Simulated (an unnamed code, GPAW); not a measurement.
# Polarisability and absorbance of two-dimensional SbP (model structure)

A sheet has no bulk dielectric constant, so the results for SbP (model structure) are given per area. The cell was made here by substitution or stacking, whether or not such a phase is known. The cell is first relaxed with the unnamed code.

Main program and level: GPAW 26.7.0; DFT, LDA, plane-wave PAW (GPAW data sets), scalar-relativistic, RPA, optical limit.

## 1. The structure

The cell holds 2 atoms: 1 Sb and 1 P. Its edges and angles: a = 3.895 Å, b = 3.895 Å, c = 26.468 Å, α = 90.0°, β = 90.0°, γ = 60.0°. All As replaced by P in a single layer of SbAs. Vacuum lies along c. The height across the vacuum is the one that the program set for its solve, not the one typed.

## 2. Relaxation

The structure was built or cut out here, so it is relaxed before any spectrum is computed.

This step: DFT, LDA, plane-wave PAW, default files, scalar-relativistic, relaxation (unnamed code).

input.yaml

```yaml
crystal:
  lattice:
    - [3.8952475279, 0.0, 0.0]
    - [1.9476237639, 3.3733833132, 0.0]
    - [0.0, 0.0, 17.39222307]
  atoms:
    - { symbol: Sb, position: [0.6666666667, 0.6666666667, 0.53834886] }
    - { symbol: P, position: [0.0, 0.0, 0.46165114] }
  periodic: [true, true, false]
kpoints:
  mp_grid: { grid: [7, 7, 1] }
scf:
  occupations: { method: fermi_dirac, width: 0.05 }
hamiltonian:
  xc: lda
output:
  forces: true
  stress: true
relax:
  f_tol: 0.02
  max_steps: 50
  cell: {}
```

Command:

```sh
dft run input.yaml --threads 1 --pin off --max-ram 4096MiB --backend cpu --events-out ev --progress --plain --runs-dir out
```

Numbers of over 12 decimals in the logs are rounded to 6 here.

Output:

```text
Warning: crystal.periodic: the lattice vector that does not repeat stood 0.000° off the slab's normal, 17.392 Å along it as the deck builds it. The run solves the slab on a vector along the normal, 26.468 Å long, with every atom where it was (on the deck's vector they left 16.06 Å outside them, and the widest stretch free of ions among them is 1.33 Å). A fractional position that the run reports is one of the run's ce [...]
crystal.periodic: the lattice vector that does not repeat stood 0.000° off the slab's normal, 17.392 Å along it as the deck builds it. The run solves the slab on a vector along the normal, 26.468 Å long, with every atom where it was (on the deck's vector they left 16.06 Å outside them, and the widest stretch free of ions among them is 1.33 Å). A fractional position that the run reports is one of the run's cell, which [...]
Engine: dft, aarch64-unknown-linux-gnu
Pseudopotentials: kind: paw
Pseudopotential: Sb, paw, valence charge 15, recommended cutoff 420 eV (normal), Sb.paw
Pseudopotential: P, paw, valence charge 5, recommended cutoff 420 eV (normal), P.paw
Functional definition: SPW92
  exchange = slater_x
  correlation = pw_c
Crystal: 2 atoms, lattice volume = 347.792 Å³
Basis set: ecut = 420 eV, 6893 PW (Γ)
Bands: 14, of which v1, the nominal top of the filled ones, is band 10 counted from 1 (9 counted from 0)
Symmetry: 6 space group operations
Space group: P3m1 (ITA 156), of the structure as read, at distance tolerance 7.0e-5 Å
k-points: 8 of 49 (time reversal used)
Non-local potential: Sb, projectors of the file, l = 0: 2, l = 1: 2, l = 2: 2, l = 3: 2
Non-local potential: P, projectors of the file, l = 0: 2, l = 1: 2, l = 2: 2
PAW form: soft (Blöchl's): semilocal exchange-correlation on the pseudo side does not see the compensation charge
PAW frozen core: Sb, regenerated for the run's functional, and the local potential with it (the file was generated under x = pbe(κ = 0.804, μ = 0.219515), c = pbe(β = 0.066725))
PAW frozen core: P, regenerated for the run's functional, and the local potential with it (the file was generated under x = pbe(κ = 0.804, μ = 0.219515), c = pbe(β = 0.066725))
PAW one-centre angular grid: Sb, 590 points (default); XC on 64 Gauss nodes
PAW one-centre angular grid: P, 110 points (default); XC on 64 Gauss nodes
Initial density: superposition of atomic densities (neutral atoms: chi_scale 0, normalization atom), corrected by the library's trained network
Initial wavefunctions: pseudopotential atomic-orbital guess
Functional: x = slater, c = lda
SCF iter   1: F=—  HF=-7061.053178 eV  |F-HF|=—  |Δ(HF+E_count)|=         —  Δρ=3.24e-3  dr2=1.22e-1  ethr=1.77e-3  ⟨swp⟩=12.2  Hψ=1098  notcnv=0
preconditioner: auto → none  [insulator: Δε(μ)=1.049 eV  Ē_g=8.492 eV  σ=0.050 eV  W_gap=1.00  n_scr=14 (ndim 8)  ℏωp=6.3 eV  f_vac=0.779  D(μ)=0.00/eV (n_scr^D=0)  ε∞_Penn≈1.5]
SCF iter   2: F=—  HF=-7061.132894 eV  |F-HF|=—  |Δ(HF+E_count)|=   7.97e-2  Δρ=4.88e-3  dr2=7.66e-1  ethr=6.08e-4  ⟨swp⟩=5.1  Hψ=317  notcnv=0  recentre
SCF iter   3: F=—  HF=-7061.038021 eV  |F-HF|=—  |Δ(HF+E_count)|=   9.49e-2  Δρ=1.71e-3  dr2=1.61e-2  ethr=6.08e-4  ⟨swp⟩=4.1  Hψ=333  notcnv=0
SCF iter   4: F=—  HF=-7061.036904 eV  |F-HF|=—  |Δ(HF+E_count)|=   1.12e-3  Δρ=5.95e-4  dr2=1.54e-3  ethr=8.05e-5  ⟨swp⟩=3.1  Hψ=270  notcnv=0
SCF iter   5: F=—  HF=-7061.036323 eV  |F-HF|=—  |Δ(HF+E_count)|=   5.81e-4  Δρ=2.80e-4  dr2=2.49e-4  ethr=7.69e-6  ⟨swp⟩=3.1  Hψ=224  notcnv=0
SCF iter   6: F=—  HF=-7061.036296 eV  |F-HF|=—  |Δ(HF+E_count)|=   2.67e-5  Δρ=1.26e-4  dr2=6.13e-5  ethr=1.24e-6  ⟨swp⟩=2.9  Hψ=239  notcnv=0
SCF iter   7: F=—  HF=-7061.036282 eV  |F-HF|=—  |Δ(HF+E_count)|=   1.42e-5  Δρ=4.62e-5  dr2=7.47e-6  ethr=3.06e-7  ⟨swp⟩=3.2  Hψ=242  notcnv=0
SCF iter   8: F=—  HF=-7061.036279 eV  |F-HF|=—  |Δ(HF+E_count)|=   2.59e-6  Δρ=5.34e-6  dr2=1.35e-7  ethr=3.74e-8  ⟨swp⟩=2.0  Hψ=204  notcnv=0
SCF iter   9: F=-7061.036279 eV  HF=-7061.036279 eV  |F-HF|=2.04e-8  |Δ(HF+E_count)|=   4.70e-8  Δρ=2.22e-6  dr2=2.51e-8  ethr=5.00e-10  ⟨swp⟩=7.0  Hψ=490  notcnv=0
SCF 1 converged in 9 iterations: F = -7061.036279 eV  dr2 = 2.51e-8
  greatest PAW one-centre occupation: 0.998 electrons in one spin orbital (limit 2), on the Sb atom at site 0 (counted from 0), in its partial waves of l = 2
relax step   1: F+E_penalty+E_count = -7061.03627886 eV  Δ(F+E_penalty+E_count) = +0.000e0 eV  max|allowed force component| = 1.725e-1 eV/Å  Δτ_max = 0.0000 Å  P = -3.088 N/m  Ω = 347.792 Å³  fix = [c, alpha, beta]  reactions: c -0.000 N/m  (9 SCF iters, dr2 threshold 1.00e-7 eV, accepted)
Crystal: 2 atoms, lattice volume = 315.034 Å³
Basis set: ecut = 420 eV, 6173 PW (Γ)
Initial density: handed on by an earlier stage of this run
Initial wavefunctions: those handed on with the density
iter 1 solved again at ethr=3.07e-4 eV; its pass at ethr=3.10e-3 eV (dr2=6.13e-2 eV) is discarded
SCF iter   1: F=—  HF=-7061.169966 eV  |F-HF|=—  |Δ(HF+E_count)|=         —  Δρ=2.84e-3  dr2=6.20e-2  ethr=3.07e-4  ⟨swp⟩=2.1  Hψ=1189  notcnv=0
preconditioner: auto → none  [insulator: Δε(μ)=1.463 eV  Ē_g=8.628 eV  σ=0.050 eV  W_gap=1.00  n_scr=14 (ndim 8)  ℏωp=6.6 eV  f_vac=0.769  D(μ)=0.00/eV (n_scr^D=0)  ε∞_Penn≈1.6]
SCF iter   2: F=—  HF=-7061.160101 eV  |F-HF|=—  |Δ(HF+E_count)|=   9.86e-3  Δρ=2.10e-3  dr2=9.86e-2  ethr=3.07e-4  ⟨swp⟩=4.0  Hψ=284  notcnv=0
SCF iter   3: F=—  HF=-7061.162547 eV  |F-HF|=—  |Δ(HF+E_count)|=   2.45e-3  Δρ=1.94e-3  dr2=1.24e-1  ethr=3.07e-4  ⟨swp⟩=4.6  Hψ=272  notcnv=0
SCF iter   4: F=—  HF=-7061.150080 eV  |F-HF|=—  |Δ(HF+E_count)|=   1.25e-2  Δρ=7.66e-4  dr2=1.03e-2  ethr=3.07e-4  ⟨swp⟩=2.8  Hψ=192  notcnv=0
SCF iter   5: F=—  HF=-7061.148921 eV  |F-HF|=—  |Δ(HF+E_count)|=   1.16e-3  Δρ=1.62e-4  dr2=1.09e-4  ethr=5.13e-5  ⟨swp⟩=2.1  Hψ=159  notcnv=0
SCF iter   6: F=—  HF=-7061.148956 eV  |F-HF|=—  |Δ(HF+E_count)|=   3.49e-5  Δρ=7.17e-5  dr2=1.93e-5  ethr=5.43e-7  ⟨swp⟩=3.4  Hψ=229  notcnv=0
SCF iter   7: F=—  HF=-7061.148969 eV  |F-HF|=—  |Δ(HF+E_count)|=   1.27e-5  Δρ=9.87e-5  dr2=5.38e-5  ethr=9.65e-8  ⟨swp⟩=3.0  Hψ=228  notcnv=0  recentre
SCF iter   8: F=—  HF=-7061.148950 eV  |F-HF|=—  |Δ(HF+E_count)|=   1.81e-5  Δρ=2.04e-5  dr2=8.61e-7  ethr=9.65e-8  ⟨swp⟩=2.8  Hψ=218  notcnv=0
SCF iter   9: F=-7061.148950 eV  HF=-7061.148950 eV  |F-HF|=3.98e-8  |Δ(HF+E_count)|=   2.20e-7  Δρ=6.87e-6  dr2=9.15e-8  ethr=1.00e-9  ⟨swp⟩=7.8  Hψ=504  notcnv=0
SCF 2 converged in 9 iterations: F = -7061.148950 eV  dr2 = 9.15e-8
relax step   2: F+E_penalty+E_count = -7061.14895021 eV  Δ(F+E_penalty+E_count) = -1.127e-1 eV  max|allowed force component| = 1.135e0 eV/Å  Δτ_max = 0.0888 Å  P = -1.759 N/m  Ω = 315.034 Å³  energy of the carried Pulay correction = +1.265e-3 eV  fix = [c, alpha, beta]  reactions: c -0.000 N/m  (9 SCF iters, dr2 threshold 2.00e-7 eV, accepted)
Crystal: 2 atoms, lattice volume = 307.278 Å³
Basis set: ecut = 420 eV, 5981 PW (Γ)
iter 1 solved again at ethr=4.01e-5 eV; its pass at ethr=3.10e-3 eV (dr2=8.03e-3 eV) is discarded
SCF iter   1: F=—  HF=-7061.221022 eV  |F-HF|=—  |Δ(HF+E_count)|=         —  Δρ=1.29e-3  dr2=7.60e-3  ethr=4.01e-5  ⟨swp⟩=2.6  Hψ=1064  notcnv=0
preconditioner: auto → none  [insulator: Δε(μ)=1.619 eV  Ē_g=8.858 eV  σ=0.050 eV  W_gap=1.00  n_scr=14 (ndim 8)  ℏωp=6.7 eV  f_vac=0.774  D(μ)=0.00/eV (n_scr^D=0)  ε∞_Penn≈1.6]
SCF iter   2: F=—  HF=-7061.218423 eV  |F-HF|=—  |Δ(HF+E_count)|=   2.60e-3  Δρ=4.89e-4  dr2=1.05e-3  ethr=3.80e-5  ⟨swp⟩=2.6  Hψ=203  notcnv=0
SCF iter   3: F=—  HF=-7061.219007 eV  |F-HF|=—  |Δ(HF+E_count)|=   5.84e-4  Δρ=4.81e-4  dr2=6.50e-3  ethr=5.23e-6  ⟨swp⟩=3.4  Hψ=208  notcnv=0  recentre
SCF iter   4: F=—  HF=-7061.218277 eV  |F-HF|=—  |Δ(HF+E_count)|=   7.30e-4  Δρ=2.06e-4  dr2=2.20e-4  ethr=5.23e-6  ⟨swp⟩=2.6  Hψ=156  notcnv=0
SCF iter   5: F=—  HF=-7061.218259 eV  |F-HF|=—  |Δ(HF+E_count)|=   1.80e-5  Δρ=4.56e-5  dr2=5.50e-6  ethr=1.10e-6  ⟨swp⟩=2.5  Hψ=188  notcnv=0
SCF iter   6: F=—  HF=-7061.218263 eV  |F-HF|=—  |Δ(HF+E_count)|=   4.43e-6  Δρ=1.84e-5  dr2=6.37e-7  ethr=2.75e-8  ⟨swp⟩=3.4  Hψ=245  notcnv=0
SCF iter   7: F=-7061.218263 eV  HF=-7061.218263 eV  |F-HF|=8.30e-9  |Δ(HF+E_count)|=   1.74e-8  Δρ=4.04e-6  dr2=3.33e-8  ethr=1.00e-9  ⟨swp⟩=7.0  Hψ=479  notcnv=0
SCF 3 converged in 7 iterations: F = -7061.218263 eV  dr2 = 3.33e-8
relax step   3: F+E_penalty+E_count = -7061.21826322 eV  Δ(F+E_penalty+E_count) = -6.931e-2 eV  max|allowed force component| = 1.656e-1 eV/Å  Δτ_max = 0.0368 Å  P = -0.366 N/m  Ω = 307.278 Å³  energy of the carried Pulay correction = +1.583e-3 eV  fix = [c, alpha, beta]  reactions: c -0.000 N/m  (7 SCF iters, dr2 threshold 2.00e-7 eV, accepted)
[...]
relax step   4: F+E_penalty+E_count = -7061.22010188 eV  Δ(F+E_penalty+E_count) = -1.839e-3 eV  max|allowed force component| = 1.806e-2 eV/Å  Δτ_max = 0.0049 Å  P = +0.070 N/m  Ω = 304.494 Å³  energy of the carried Pulay correction = +1.699e-3 eV  fix = [c, alpha, beta]  reactions: c +0.000 N/m  (6 SCF iters, dr2 threshold 2.00e-7 eV, accepted)
[...]
relax step   5: F+E_penalty+E_count = -7061.22012501 eV  Δ(F+E_penalty+E_count) = -2.313e-5 eV  max|allowed force component| = 6.176e-4 eV/Å  Δτ_max = 0.0002 Å  P = -0.003 N/m  Ω = 305.050 Å³  energy of the carried Pulay correction = +1.676e-3 eV  fix = [c, alpha, beta]  reactions: c -0.000 N/m  (6 SCF iters, dr2 threshold 9.43e-9 eV, accepted)
Initial wavefunctions: pseudopotential atomic-orbital guess (no wavefunctions were taken with the density)
iter 1 solved again at ethr=2.97e-6 eV; its pass at ethr=3.10e-3 eV (dr2=5.94e-4 eV) is discarded
SCF iter   1: F=—  HF=-7061.218780 eV  |F-HF|=—  |Δ(HF+E_count)|=         —  Δρ=4.90e-5  dr2=8.13e-7  ethr=2.97e-6  ⟨swp⟩=5.0  Hψ=1518  notcnv=0
eigensolver tolerance schedule: the retry pair's looser diagonalisation over-reported the residual by 729.66 of it (diagonalisation noise at 2.33 of the residual, at the tolerance the schedule requests for it); recorded, not acted on — ethr = c·dr2/N_el stays at c = 1.0e-1
preconditioner: auto → none  [insulator: Δε(μ)=1.631 eV  Ē_g=8.916 eV  σ=0.050 eV  W_gap=1.00  n_scr=14 (ndim 8)  ℏωp=6.7 eV  f_vac=0.774  D(μ)=0.00/eV (n_scr^D=0)  ε∞_Penn≈1.6]
SCF iter   2: F=—  HF=-7061.218788 eV  |F-HF|=—  |Δ(HF+E_count)|=   8.59e-6  Δρ=2.43e-5  dr2=2.15e-7  ethr=4.07e-9  ⟨swp⟩=3.9  Hψ=267  notcnv=0
SCF iter   3: F=—  HF=-7061.218789 eV  |F-HF|=—  |Δ(HF+E_count)|=   6.01e-7  Δρ=8.83e-6  dr2=2.43e-6  ethr=1.07e-9  ⟨swp⟩=3.6  Hψ=241  notcnv=0  recentre
SCF iter   4: F=—  HF=-7061.218789 eV  |F-HF|=—  |Δ(HF+E_count)|=   2.81e-7  Δρ=1.63e-6  dr2=2.26e-8  ethr=1.07e-9  ⟨swp⟩=3.1  Hψ=213  notcnv=0
SCF iter   5: F=—  HF=-7061.218789 eV  |F-HF|=—  |Δ(HF+E_count)|=   1.44e-9  Δρ=5.94e-7  dr2=3.53e-10  ethr=1.13e-10  ⟨swp⟩=2.2  Hψ=133  notcnv=0
SCF iter   6: F=-7061.218789 eV  HF=-7061.218789 eV  |F-HF|=2.27e-11  |Δ(HF+E_count)|=  5.09e-11  Δρ=8.54e-8  dr2=1.50e-11  ethr=1.00e-12  ⟨swp⟩=8.6  Hψ=823  notcnv=0
SCF 6 converged in 6 iterations: F = -7061.218789 eV  dr2 = 1.50e-11
relax step   6: F+E_penalty+E_count = -7061.21878864 eV  Δ(F+E_penalty+E_count) = +1.336e-3 eV  max|allowed force component| = 1.477e-3 eV/Å  Δτ_max = 0.0000 Å  P = -0.010 N/m  Ω = 305.050 Å³  fix = [c, alpha, beta]  reactions: c -0.000 N/m  stress off target by 9.85e-3 N/m on what of the cell is left free  SCF on the basis re-selected at this cell (its energy is not comparable with the rows above)  (6 SCF iters)
basis re-selected at this cell: Δ(F+E_penalty+E_count) = +1.336e-3 eV, ΔP = -0.007 N/m vs the last step (what re-selecting the basis moved, of the pressure what is left beyond the Pulay correction that the steps carried, after the strain that the cell walked since its last selection, with what the two solves' SCF thresholds leave and, on support functions, any second-order correction that the steps lacked; it is no measure of the basis error at this ecutwfc). The dense FFT grid was sized anew with the basis: this SCF ran on 25×25×180 points, the steps before it on 27×27×180, so part of this shift can come from that change (see relax.cell in the input reference). [rest of the remark cut]
SCF converged after 6 iterations
Free energy (F): -7061.218789 eV
Harris-Foulkes:  -7061.218789 eV  (|F-HF|=2.27e-11)
Internal energy: -7061.218789 eV  (E = F + TS)
E sigma→0 (E₀):  -7061.218789 eV
Entropy (-TS):   -0.000000 eV (-0.000 meV/atom)
Fermi energy:    -4.883022 eV
--- Per-component energies (eV) ---
  E_band       = -444.330007
  E_kinetic    = 277.659297
  E_local      = -19536.484266  (includes V_loc(G=0)·N_el)
  E_nonlocal   = 402.588507
  E_hartree    = 9536.575011
  E_xc         = -197.860731
  E_vxc        = -156.673772  (∫ρ·V_xc dr)
  E_paw        = -4967.241769  (= ΣΔE_a)
  E_vpaw       = -504.569688  (= ΣTr[D̂ρ^β])
  E_aug_tail   = 0.000001  (compensation charges beyond the density's cutoff)
  E_ewald      = 7422.868986
  E_core_change = 0.676175  (= ΣΔE_core)
  E_smearing   = -0.000000  (= −TS)
  E_closure    = 0.000000  (closes the sum)
  Σ components = -7061.218789   (vs F -7061.218789, Δ=0.00e0)
--- Forces (eV/Å), atoms counted from 1 ---
  atom   1  Sb    -0.00000000     0.00000000     0.00160868
  atom   2  P      0.00000000    -0.00000000    -0.00134604
  max |Σ_I F_I| component: 2.63e-4 eV/Å
--- 2D stress c σ (N/m, compression-positive) ---
       -0.009850      -0.000000       0.000000
       -0.000000      -0.009850      -0.000000
        0.000000      -0.000000      -0.000000
  P = ½ c Tr σ = -0.0099 N/m
--- Relaxed structure (5 steps of the walk, 5 accepted, 1 SCFs on fresh bases) ---
  F+E_penalty+E_count = -7061.21878864 eV   max|allowed force component| = 1.477e-3 eV/Å   (the final SCF, on the basis selected at the relaxed cell)
  cell:  # Å, volume = 305.0504 Å³
    - [3.648051, 2.7035555478482426e-11, 0]
    - [1.824025, 3.159305, 0]
    - [0, 0, 26.467888]
  atoms:
    - { symbol: Sb, position: [0.666667, 0.666667, 0.355536] }
    - { symbol: P, position: [2.589854667985386e-19, -5.179709335904291e-19, 0.301570] }
```

Run time: 16 s. Hardware: 1 thread of Arm Neoverse V2, shared host; peak memory 0.39 GiB.

With the open boundary the program solves in a cell lengthened to 26.5 Å along the normal; volumes below are of that cell.

Step by step:

```csv
step,energy less that of the first step (eV),largest force component (eV/Å),volume (Å³)
1,0.0000,0.1725,347.79
2,-0.1127,1.1346,315.03
3,-0.1820,0.1656,307.28
4,-0.1838,0.0181,304.49
5,-0.1838,0.0006,305.05
6*,-0.1825,0.0015,305.05
```

Relaxation steps marked * repeat the geometry before them on a plane-wave basis chosen anew for their cell, so energy and pressure can jump there.

The run keeps the 6 symmetry operations that it works with, so distortions that break them were not tested.

```csv
cell as run,before,after,change
a (Å),3.895,3.648,-6.3 %
b (Å),3.895,3.648,-6.3 %
```

The atoms that moved most (Å, along periodic axes as changes of fractional coordinates times the final cell, across vacuum about the mean position):

```csv
atom,dx,dy,dz,length
Sb1,0.000,0.000,0.047,0.047
P2,0.000,0.000,-0.047,0.047
```

The relaxed structure:

```xyz
2
Lattice="3.6481 0.0000 0.0000 1.8240 3.1593 0.0000 0.0000 0.0000 26.4679" Properties=species:S:1:pos:R:3
Sb    3.6481    2.1062    9.4103
P     0.0000    0.0000    7.9819
```

The relaxation ends with a largest force component of 0.0015 eV/Å.

(Part 1 of 2 ends here.)

[Machine, clock and banner lines and Python warnings are left out of the logs.]

[Logs are printed without paths, hosts, clocks, repeated set-up lines and the standing remarks that a program may print on its own settings, such as how far it seeks lower states.]

[Hosts, paths, dates, database ids (printed as entryN), source tags and the programs' standing remarks are cut or masked in the printed files.]
